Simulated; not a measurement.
**SiC (P6_3mc): Mg_i (void), q = +2**

Aim: the structure, spin and electronic states of Mg_i (void) in SiC (P6_3mc) with charge +2. The model is a cell of 108 host atoms with 1 Mg put in.

Main program and level: unnamed code; plane-wave PAW DFT, r2SCAN; relaxation and single points of a defect supercell at fixed charge in a uniform background.

## (1) Starting point

The cell holds 109 atoms: 54 Si, 54 C and 1 Mg. Its edges and angles: a = 9.236 Å, b = 9.236 Å, c = 15.108 Å, α = 90.0°, β = 90.0°, γ = 120.0°. It derives from SiC (space group P6_3mc). Nearest the centre at fractional (0.111, 0.222, 0.437): Mg109 at 0.00 Å, Si5 at 2.01 Å, Si53 at 2.01 Å, Si17 at 2.01 Å, C8 at 2.01 Å, C56 at 2.01 Å, C20 at 2.01 Å, Si74 at 2.37 Å. The cell carries charge +2.

Known beforehand: the electronic dielectric constant, (7.09, 7.09, 7.35), and the static one, (10.43, 10.43, 10.95), computed on the host (DFPT, PBEsol, on the r2SCAN cell), and a cell off the functional's own equilibrium shifts the ionic part.

The cell's shortest repeat is 9.2 Å.

## (2) Geometry, r2SCAN

Random displacements of about 0.05 Å break the site symmetry at the start, so that the relaxation can reach a distorted minimum if there is one. Forces are taken at one point at (¼, ¼, ¼). The cell holds 2 electrons fewer than the neutral one, with a uniform background that keeps it neutral on the whole.

File qp2.relax/input.yaml:

```yaml
crystal:
  lattice:
    - [3.07866498, 0.0, 0.0]
    - [-1.53933249, 2.66620208, 0.0]
    - [0.0, 0.0, 15.1078644]
  atoms:
    - { symbol: Si, position: [0.33333333, 0.66666667, 0.8329854] }
    - { symbol: Si, position: [0.66666667, 0.33333333, 0.3329854] }
    - { symbol: Si, position: [0.66666667, 0.33333333, 0.66650102] }
    - { symbol: Si, position: [0.33333333, 0.66666667, 0.16650102] }
    - { symbol: Si, position: [0.0, 0.0, 0.49972248] }
    - { symbol: Si, position: [0.0, 0.0, 0.99972248] }
    - { symbol: C, position: [0.0, 0.0, 0.87436694] }
    - { symbol: C, position: [0.0, 0.0, 0.37436694] }
    - { symbol: C, position: [0.33333333, 0.66666667, 0.70799668] }
    - { symbol: C, position: [0.66666667, 0.33333333, 0.20799668] }
    - { symbol: C, position: [0.66666667, 0.33333333, 0.54152848] }
    - { symbol: C, position: [0.33333333, 0.66666667, 0.04152848] }
  supercell: [3, 3, 1]
  defects:
    - { interstitial: { symbol: Mg, position: [0.111111, 0.222222, 0.437048] } }
total_charge: 2
basis:
  ecutwfc: 500
  xc_grid: 2
hamiltonian:
  xc: r2scan
  pseudopotentials: { kind: paw, paw: { folder: soft_1 } }
kpoints:
  mp_grid: { grid: [1, 1, 1], shift: [0.25, 0.25, 0.25] }
scf:
  occupations: { method: fixed }
  max_iter: 100
output:
  forces: true
  charged_corrections:
    epsilon: [7.09, 7.09, 7.35]
    static_epsilon: [10.43, 10.43, 10.95]
relax:
  f_tol: 0.02
  max_steps: 80
  random_displacement: { amplitude: 0.05, seed: 442 }
checkpoint:
  write: "../qp2.relax.run"
  compress: false
  write_wavefunctions: true
  write_every: 100000
```

Command:

```sh
$ dft run input.yaml --threads 4 --pin off --max-ram 15073MiB --backend cpu --events-out ev --progress --plain --runs-dir out
```

Numbers of over 12 decimals in the logs are rounded to 6 here.

Log:

```text
[... repeated set-up lines and file paths are left out, and long positions are rounded to six places ...]
Engine: dft, aarch64-unknown-linux-gnu
Pseudopotentials: kind: paw
Pseudopotential: Si, paw, valence charge 4, recommended cutoff 500 eV (meta_gga), soft_1/Si.paw
Pseudopotential: C, paw, valence charge 4, recommended cutoff 500 eV (meta_gga), soft_1/C.paw
Pseudopotential: Mg, paw, valence charge 10, recommended cutoff 500 eV (meta_gga), soft_1/Mg.paw
Functional definition: r2SCAN
  parameter k0 = 0.174
  parameter k1 = 0.065
  parameter a1 = 4.9479
  exchange = r2scan_x(k0 = k0, k1 = k1, a1 = a1)
  correlation = r2scan_c
Crystal: 109 atoms, lattice volume = 1116.095 Å³
Basis set: ecut = 500 eV, 28399 PW (Γ), exchange–correlation on 144×144×240 points (8 copies of the dense FFT grid, shifted against one another)
Bands: 329, of which v1, the nominal top of the filled ones, is band 220 counted from 1 (219 counted from 0)
Symmetry: 1 space group operations
k-points: 1
Non-local potential: Si, projectors of the file, l = 0: 2, l = 1: 2, l = 2: 1
Non-local potential: C, projectors of the file, l = 0: 2, l = 1: 2, l = 2: 1
Non-local potential: Mg, projectors of the file, l = 0: 3, l = 1: 2, l = 2: 1
PAW form: soft (Blöchl's): semilocal exchange-correlation on the pseudo side does not see the compensation charge
PAW frozen core: Si, regenerated for the run's functional (the file was generated under x = pbe(κ = 0.804, μ = 0.219515), c = pbe(β = 0.066725))
PAW frozen core: C, regenerated for the run's functional (the file was generated under x = pbe(κ = 0.804, μ = 0.219515), c = pbe(β = 0.066725))
PAW frozen core: Mg, regenerated for the run's functional (the file was generated under x = pbe(κ = 0.804, μ = 0.219515), c = pbe(β = 0.066725))
PAW one-centre angular grid: Si, 302 points (default); XC on 160 Gauss nodes
PAW one-centre angular grid: C, 302 points (default); XC on 219 of its mesh's 2255 points in the sphere
PAW one-centre angular grid: Mg, 302 points (default); XC on 224 Gauss nodes
Initial density: superposition of atomic densities (chi_scale 0.1, normalization cell, long waves kept (reshape's long-wave potential 0.44 eV rms))
Initial wavefunctions: pseudopotential atomic-orbital guess
Functional: x = r2scan, c = r2scan; τ floored in thin density (d = 2e-4 eV/Å³)
SCF iter   1: F=—  HF=-50132.148316 eV  |F-HF|=—  |Δ(HF+E_count)|=         —  Δρ=1.34e-1  dr2=2.47e2  dr2_τ=2.74e1  ethr=3.10e-3  ⟨swp⟩=5.0  Hψ=1125  notcnv=0  defer=101
preconditioner: auto → Resta (q_TF=auto, 2.336 Å⁻¹)  ε∞=3.9  [insulator: Δε(μ)=2.994 eV  Ē_g=13.599 eV  n_scr=244 (ndim 8)  ℏωp=23.1 eV  f_vac=0.000  ε∞_Penn≈3.9]
SCF iter   2: F=—  HF=-50069.902778 eV  |F-HF|=—  |Δ(HF+E_count)|=    6.22e1  Δρ=4.95e-2  dr2=2.70e1  dr2_τ=2.76e0  ethr=3.10e-3  ⟨swp⟩=3.0  Hψ=675  notcnv=0  defer=104
SCF iter   3: F=—  HF=-50070.942827 eV  |F-HF|=—  |Δ(HF+E_count)|=    1.04e0  Δρ=1.87e-2  dr2=2.68e0  dr2_τ=9.86e-2  ethr=3.10e-3  ⟨swp⟩=4.0  Hψ=452  notcnv=0  defer=104
SCF iter   4: F=—  HF=-50071.439537 eV  |F-HF|=—  |Δ(HF+E_count)|=   4.97e-1  Δρ=2.38e-3  dr2=5.29e-2  dr2_τ=5.80e-3  ethr=6.10e-4  ⟨swp⟩=3.0  Hψ=443  notcnv=0  defer=107
SCF iter   5: F=—  HF=-50071.441807 eV  |F-HF|=—  |Δ(HF+E_count)|=   2.27e-3  Δρ=5.39e-4  dr2=2.78e-3  dr2_τ=2.10e-4  ethr=1.20e-5  ⟨swp⟩=3.0  Hψ=449  notcnv=0  defer=107
SCF iter   6: F=—  HF=-50071.442281 eV  |F-HF|=—  |Δ(HF+E_count)|=   4.74e-4  Δρ=1.53e-4  dr2=3.43e-4  dr2_τ=3.50e-5  ethr=6.31e-7  ⟨swp⟩=2.0  Hψ=486  notcnv=0  defer=107
SCF iter   7: F=—  HF=-50071.442271 eV  |F-HF|=—  |Δ(HF+E_count)|=   1.01e-5  Δρ=3.45e-5  dr2=1.45e-5  dr2_τ=1.02e-6  ethr=7.80e-8  ⟨swp⟩=2.0  Hψ=441  notcnv=0  defer=107
SCF iter   8: F=-50071.442272 eV  HF=-50071.442273 eV  |F-HF|=2.13e-7  |Δ(HF+E_count)|=   1.68e-6  Δρ=7.73e-6  dr2=8.70e-7  dr2_τ=5.56e-8  ethr=2.27e-9  ⟨swp⟩=4.0  Hψ=935  notcnv=0
SCF 1 converged in 8 iterations: F = -50071.442272 eV  dr2 = 8.70e-7
  greatest PAW one-centre occupation: 1.000 electrons in one spin orbital (limit 2), on the Mg atom at site 108 (counted from 0), in its partial waves of l = 0
relax step   1: F+E_penalty+E_count = -50071.44227233 eV  Δ(F+E_penalty+E_count) = +0.000e0 eV  max|allowed force component| = 9.752e0 eV/Å  Δτ_max = 0.0000 Å  (8 SCF iters, dr2 threshold 1.00e-5 eV, accepted)
[... the SCF cycles and remarks between the steps are left out from here to the last step ...]
relax step   2: F+E_penalty+E_count = -50078.01840455 eV  Δ(F+E_penalty+E_count) = -6.576e0 eV  max|allowed force component| = 2.651e0 eV/Å  Δτ_max = 0.1961 Å  (6 SCF iters, dr2 threshold 1.00e-4 eV, accepted)
relax step   3: F+E_penalty+E_count = -50079.35220443 eV  Δ(F+E_penalty+E_count) = -1.334e0 eV  max|allowed force component| = 3.663e-1 eV/Å  Δτ_max = 0.0968 Å  (6 SCF iters, dr2 threshold 1.00e-4 eV, accepted)
relax step   4: F+E_penalty+E_count = -50079.37422927 eV  Δ(F+E_penalty+E_count) = -2.202e-2 eV  max|allowed force component| = 2.562e-1 eV/Å  Δτ_max = 0.0426 Å  (5 SCF iters, dr2 threshold 8.39e-6 eV, accepted)
relax step   5: F+E_penalty+E_count = -50079.38501621 eV  Δ(F+E_penalty+E_count) = -1.079e-2 eV  max|allowed force component| = 4.071e-2 eV/Å  Δτ_max = 0.0230 Å  (4 SCF iters, dr2 threshold 4.10e-6 eV, accepted)
relax step   6: F+E_penalty+E_count = -50079.38031245 eV  Δ(F+E_penalty+E_count) = +4.704e-3 eV  max|allowed force component| = 9.015e-2 eV/Å  Δτ_max = 0.0135 Å  (6 SCF iters, rejected (line search))
SCF iter   1: F=—  HF=-50079.387659 eV  |F-HF|=—  |Δ(HF+E_count)|=         —  Δρ=9.95e-4  dr2=1.07e-2  dr2_τ=1.30e-2  ethr=2.57e-5  ⟨swp⟩=5.0  Hψ=624  notcnv=0  defer=107
SCF iter   2: F=—  HF=-50079.386810 eV  |F-HF|=—  |Δ(HF+E_count)|=   8.49e-4  Δρ=5.70e-4  dr2=3.28e-3  dr2_τ=1.69e-5  ethr=2.43e-6  ⟨swp⟩=2.0  Hψ=533  notcnv=0  defer=107
SCF iter   3: F=—  HF=-50079.386105 eV  |F-HF|=—  |Δ(HF+E_count)|=   7.05e-4  Δρ=6.69e-5  dr2=2.59e-5  dr2_τ=2.04e-6  ethr=7.46e-7  ⟨swp⟩=2.0  Hψ=431  notcnv=0  defer=107
SCF iter   4: F=—  HF=-50079.385667 eV  |F-HF|=—  |Δ(HF+E_count)|=   4.38e-4  Δρ=1.79e-5  dr2=2.78e-6  dr2_τ=2.41e-7  ethr=5.89e-9  ⟨swp⟩=2.0  Hψ=441  notcnv=0  defer=107
SCF iter   5: F=—  HF=-50079.385668 eV  |F-HF|=—  |Δ(HF+E_count)|=   1.10e-6  Δρ=4.08e-6  dr2=2.16e-7  dr2_τ=2.95e-8  ethr=6.33e-10  ⟨swp⟩=2.0  Hψ=441  notcnv=0  defer=107
SCF iter   6: F=-50079.385668 eV  HF=-50079.385668 eV  |F-HF|=3.59e-9  |Δ(HF+E_count)|=   2.52e-8  Δρ=9.39e-7  dr2=5.37e-9  dr2_τ=5.36e-10  ethr=2.27e-11  ⟨swp⟩=4.0  Hψ=935  notcnv=0
SCF 7 converged in 6 iterations: F = -50079.385668 eV  dr2 = 5.37e-9
relax step   7: F+E_penalty+E_count = -50079.38566813 eV  Δ(F+E_penalty+E_count) = -6.519e-4 eV  max|allowed force component| = 6.302e-3 eV/Å  Δτ_max = 0.0026 Å  (6 SCF iters, accepted)
NSCF: frozen V_eff on 1 k-points
the band table was solved once a step of the walk had ended and its energy, with any forces and stress, was formed, with the checks that follow a solve (1751 applications of the Hamiltonian). They found nothing against the state; [...]
iter 1 solved again at ethr=1.23e-12 eV; its pass at ethr=3.10e-3 eV (dr2=5.41e-9 eV) is discarded
SCF iter   1: F=—  HF=-50079.385668 eV  |F-HF|=—  |Δ(HF+E_count)|=         —  Δρ=9.39e-7  dr2=5.38e-9  dr2_τ=5.35e-10  ethr=1.23e-12  ⟨swp⟩=2.0  Hψ=1112  notcnv=0
SCF iter   2: F=-50079.385668 eV  HF=-50079.385668 eV  |F-HF|=1.84e-9  |Δ(HF+E_count)|=   2.84e-9  Δρ=5.36e-7  dr2=1.54e-9  dr2_τ=5.36e-11  ethr=1.22e-12  ⟨swp⟩=3.0  Hψ=665  notcnv=0
SCF 8 converged in 2 iterations: F = -50079.385668 eV  dr2 = 1.54e-9
NSCF: frozen V_eff on 1 k-points
the band table was solved once a step of the walk had ended and its energy, with any forces and stress, was formed, with the checks that follow a solve (1061 applications of the Hamiltonian). They found nothing against the state; [...]
SCF converged after 2 iterations
Free energy (F): -50079.385668 eV
Harris-Foulkes:  -50079.385668 eV  (|F-HF|=1.84e-9)
Internal energy: -50079.385668 eV  (E = F + TS)
E sigma→0 (E₀):  -50079.385668 eV
Fermi energy:    9.313977 eV
--- Per-component energies (eV) ---
  E_band       = 1081.919598
  E_kinetic    = 7266.363750
  E_local      = -7239.480978  (includes V_loc(G=0)·N_el)
  E_nonlocal   = 2570.333624
  E_hartree    = 2562.198030
  E_xc         = -5490.562049
  E_vxc        = -6380.396417  (∫ρ·V_xc dr)
  E_paw        = -33775.054141  (= ΣΔE_a)
  E_vpaw       = -556.258558  (= ΣTr[D̂ρ^β])
  E_aug_tail   = 0.000784  (compensation charges beyond the density's cutoff)
  E_vtau       = 296.961322  (kinetic-family band-sum trace: ∫τ·v_τ [+ j·A + Jᵃ·Aᵃ] dr)
  E_ewald      = -15967.693303
  E_core_change = -5.491385  (= ΣΔE_core)
  E_smearing   = -0.000000  (= −TS)
  E_closure    = -0.000000  (closes the sum)
  E_deformation_potential = 36.597725  (in the stress; not in F)
  Σ components = -50079.385668   (vs F -50079.385668, Δ=0.00e0)
--- Forces (eV/Å), atoms counted from 1 ---
  atom   1  Si     0.00049566    -0.00047847     0.00106091
  atom   2  Si     0.00431485    -0.00139801    -0.00373656
  [... 2 atoms left out ...]
  atom   5  Si     0.00037908     0.00012513    -0.00176732
  [... 2 atoms left out ...]
  atom   8  C     -0.00077408     0.00267841     0.00031531
  [... 5 atoms left out ...]
  atom  14  Si    -0.00082068     0.00302845    -0.00237072
  [... 2 atoms left out ...]
  atom  17  Si     0.00102431    -0.00162324    -0.00158041
  [... 2 atoms left out ...]
  atom  20  C      0.00122647     0.00000994    -0.00241297
  [... 32 atoms left out ...]
  atom  53  Si    -0.00004968    -0.00064027    -0.00112118
  [... 2 atoms left out ...]
  atom  56  C     -0.00331140    -0.00144291    -0.00136804
  [... 17 atoms left out ...]
  atom  74  Si    -0.00171801    -0.00062020    -0.00117222
  [... 34 atoms left out ...]
  atom 109  Mg    -0.00020146    -0.00166505     0.00071033
  max |Σ_I F_I| component: 4.97e-2 eV/Å
--- Charged-cell corrections in eV (Makov–Payne, q = +2.000 e, ε = [10.430, 10.430, 10.950]) ---
  F (periodic)     = -50079.385668  (uncorrected; the corrections below are reported, never added to it)
  E_corr1          = +0.666091  (monopole, q²α_M/2ε̄L, of the cell on which ε is isotropic)
  F Makov-Payne    = -50078.719577  (F + E_corr1; no measured alignment; for a localised charge, not one spread in a band: unchecked)
  no potential alignment in this run, which stands beside a crystal: run the host's input off dft write-host-input, and read the two finished runs by dft place-levels (neither reads a slab, a wire or a sheet, whose cell leaves a vacuum)
--- Band table (eV) ---
  k-point 0: bands = ["-68.4371", "-33.5829", "-33.5794", "-33.5772", [... 321 left out ...] "18.2162", "18.2682", "18.3118", "18.3346"]
--- Relaxed structure (7 steps of the walk, 6 accepted, 0 SCFs on fresh bases) ---
  F+E_penalty+E_count = -50079.38566813 eV   max|allowed force component| = 6.302e-3 eV/Å
  atoms:
    - { symbol: Si, position: [0.110936, 0.221116, 0.833734] }
    - { symbol: Si, position: [0.226690, 0.105204, 0.327627] }
    [... 2 atoms left out ...]
    - { symbol: Si, position: [-0.012218, -0.021989, 0.507330] }
    [... 2 atoms left out ...]
    - { symbol: C, position: [-0.003595, -0.004310, 0.374515] }
    [... 5 atoms left out ...]
    - { symbol: Si, position: [0.227185, 0.455787, 0.327615] }
    [... 2 atoms left out ...]
    - { symbol: Si, position: [-0.011526, 0.343633, 0.507373] }
    [... 2 atoms left out ...]
    - { symbol: C, position: [-0.002955, 0.334933, 0.374605] }
    [... 32 atoms left out ...]
    - { symbol: Si, position: [0.354074, 0.344317, 0.507341] }
    [... 2 atoms left out ...]
    - { symbol: C, position: [0.336246, 0.335520, 0.374516] }
    [... 17 atoms left out ...]
    - { symbol: Si, position: [0.876148, 0.104746, 0.327612] }
    [... 34 atoms left out ...]
    - { symbol: Mg, position: [0.110134, 0.221889, 0.434173] }
```

The job ended after 4.2 min (4 threads of Arm Neoverse V1, shared host; peak memory 3 GiB).

Relaxation path:

```
step  energy less that of the first step (eV)  largest force component (eV/Å)
   1                                   0.0000                          9.7516
   2                                  -6.5761                          2.6512
   3                                  -7.9099                          0.3663
   4                                  -7.9320                          0.2562
   5                                  -7.9427                          0.0407
   6                                  -7.9380                          0.0901
   7                                  -7.9434                          0.0063
```

Relaxation step 6 was tried and not accepted.

The atoms that moved most (Å, from the sites as typed, ahead of the random displacement, the mean shift of all atoms taken out):

```
atom      dx      dy      dz  length
Si17  -0.151   0.088   0.114   0.209
Si53   0.143   0.093   0.113   0.205
 Si5  -0.009  -0.170   0.113   0.205
Si74  -0.086  -0.045  -0.083   0.128
Si14  -0.004   0.096  -0.083   0.127
 Si2   0.071  -0.042  -0.083   0.117
 C95  -0.070   0.041   0.056   0.098
 C59   0.067   0.043   0.056   0.098
```

The largest force component ends at 0.0063 eV/Å, within the tolerance of 0.02 eV/Å. The energy fell by 7.94 eV, counted from the randomly displaced start.

Neighbours of Mg109 at the end:

```
atom  distance (Å)
 C20         2.020
 C56         2.021
  C8         2.021
Si17         2.239
 Si5         2.242
Si53         2.243
 C11         2.389
 C83         2.389
 C23         2.390
```

(Continued in part 2 of 2.)

[Logs are printed without paths, hosts, clocks, repeated set-up lines and the standing remarks that a program may print on its own settings, such as how far it seeks lower states.]

[Hosts, paths, dates, database ids (printed as entryN), source tags and the programs' standing remarks are cut or masked in the printed files.]

[A defect's name tells the site on which it was built; relaxed atoms can leave that site.]

[For some hosts the program warned that the k-mesh of the response run may be too coarse for force constants and the static dielectric constant; such warnings are not shown here.]
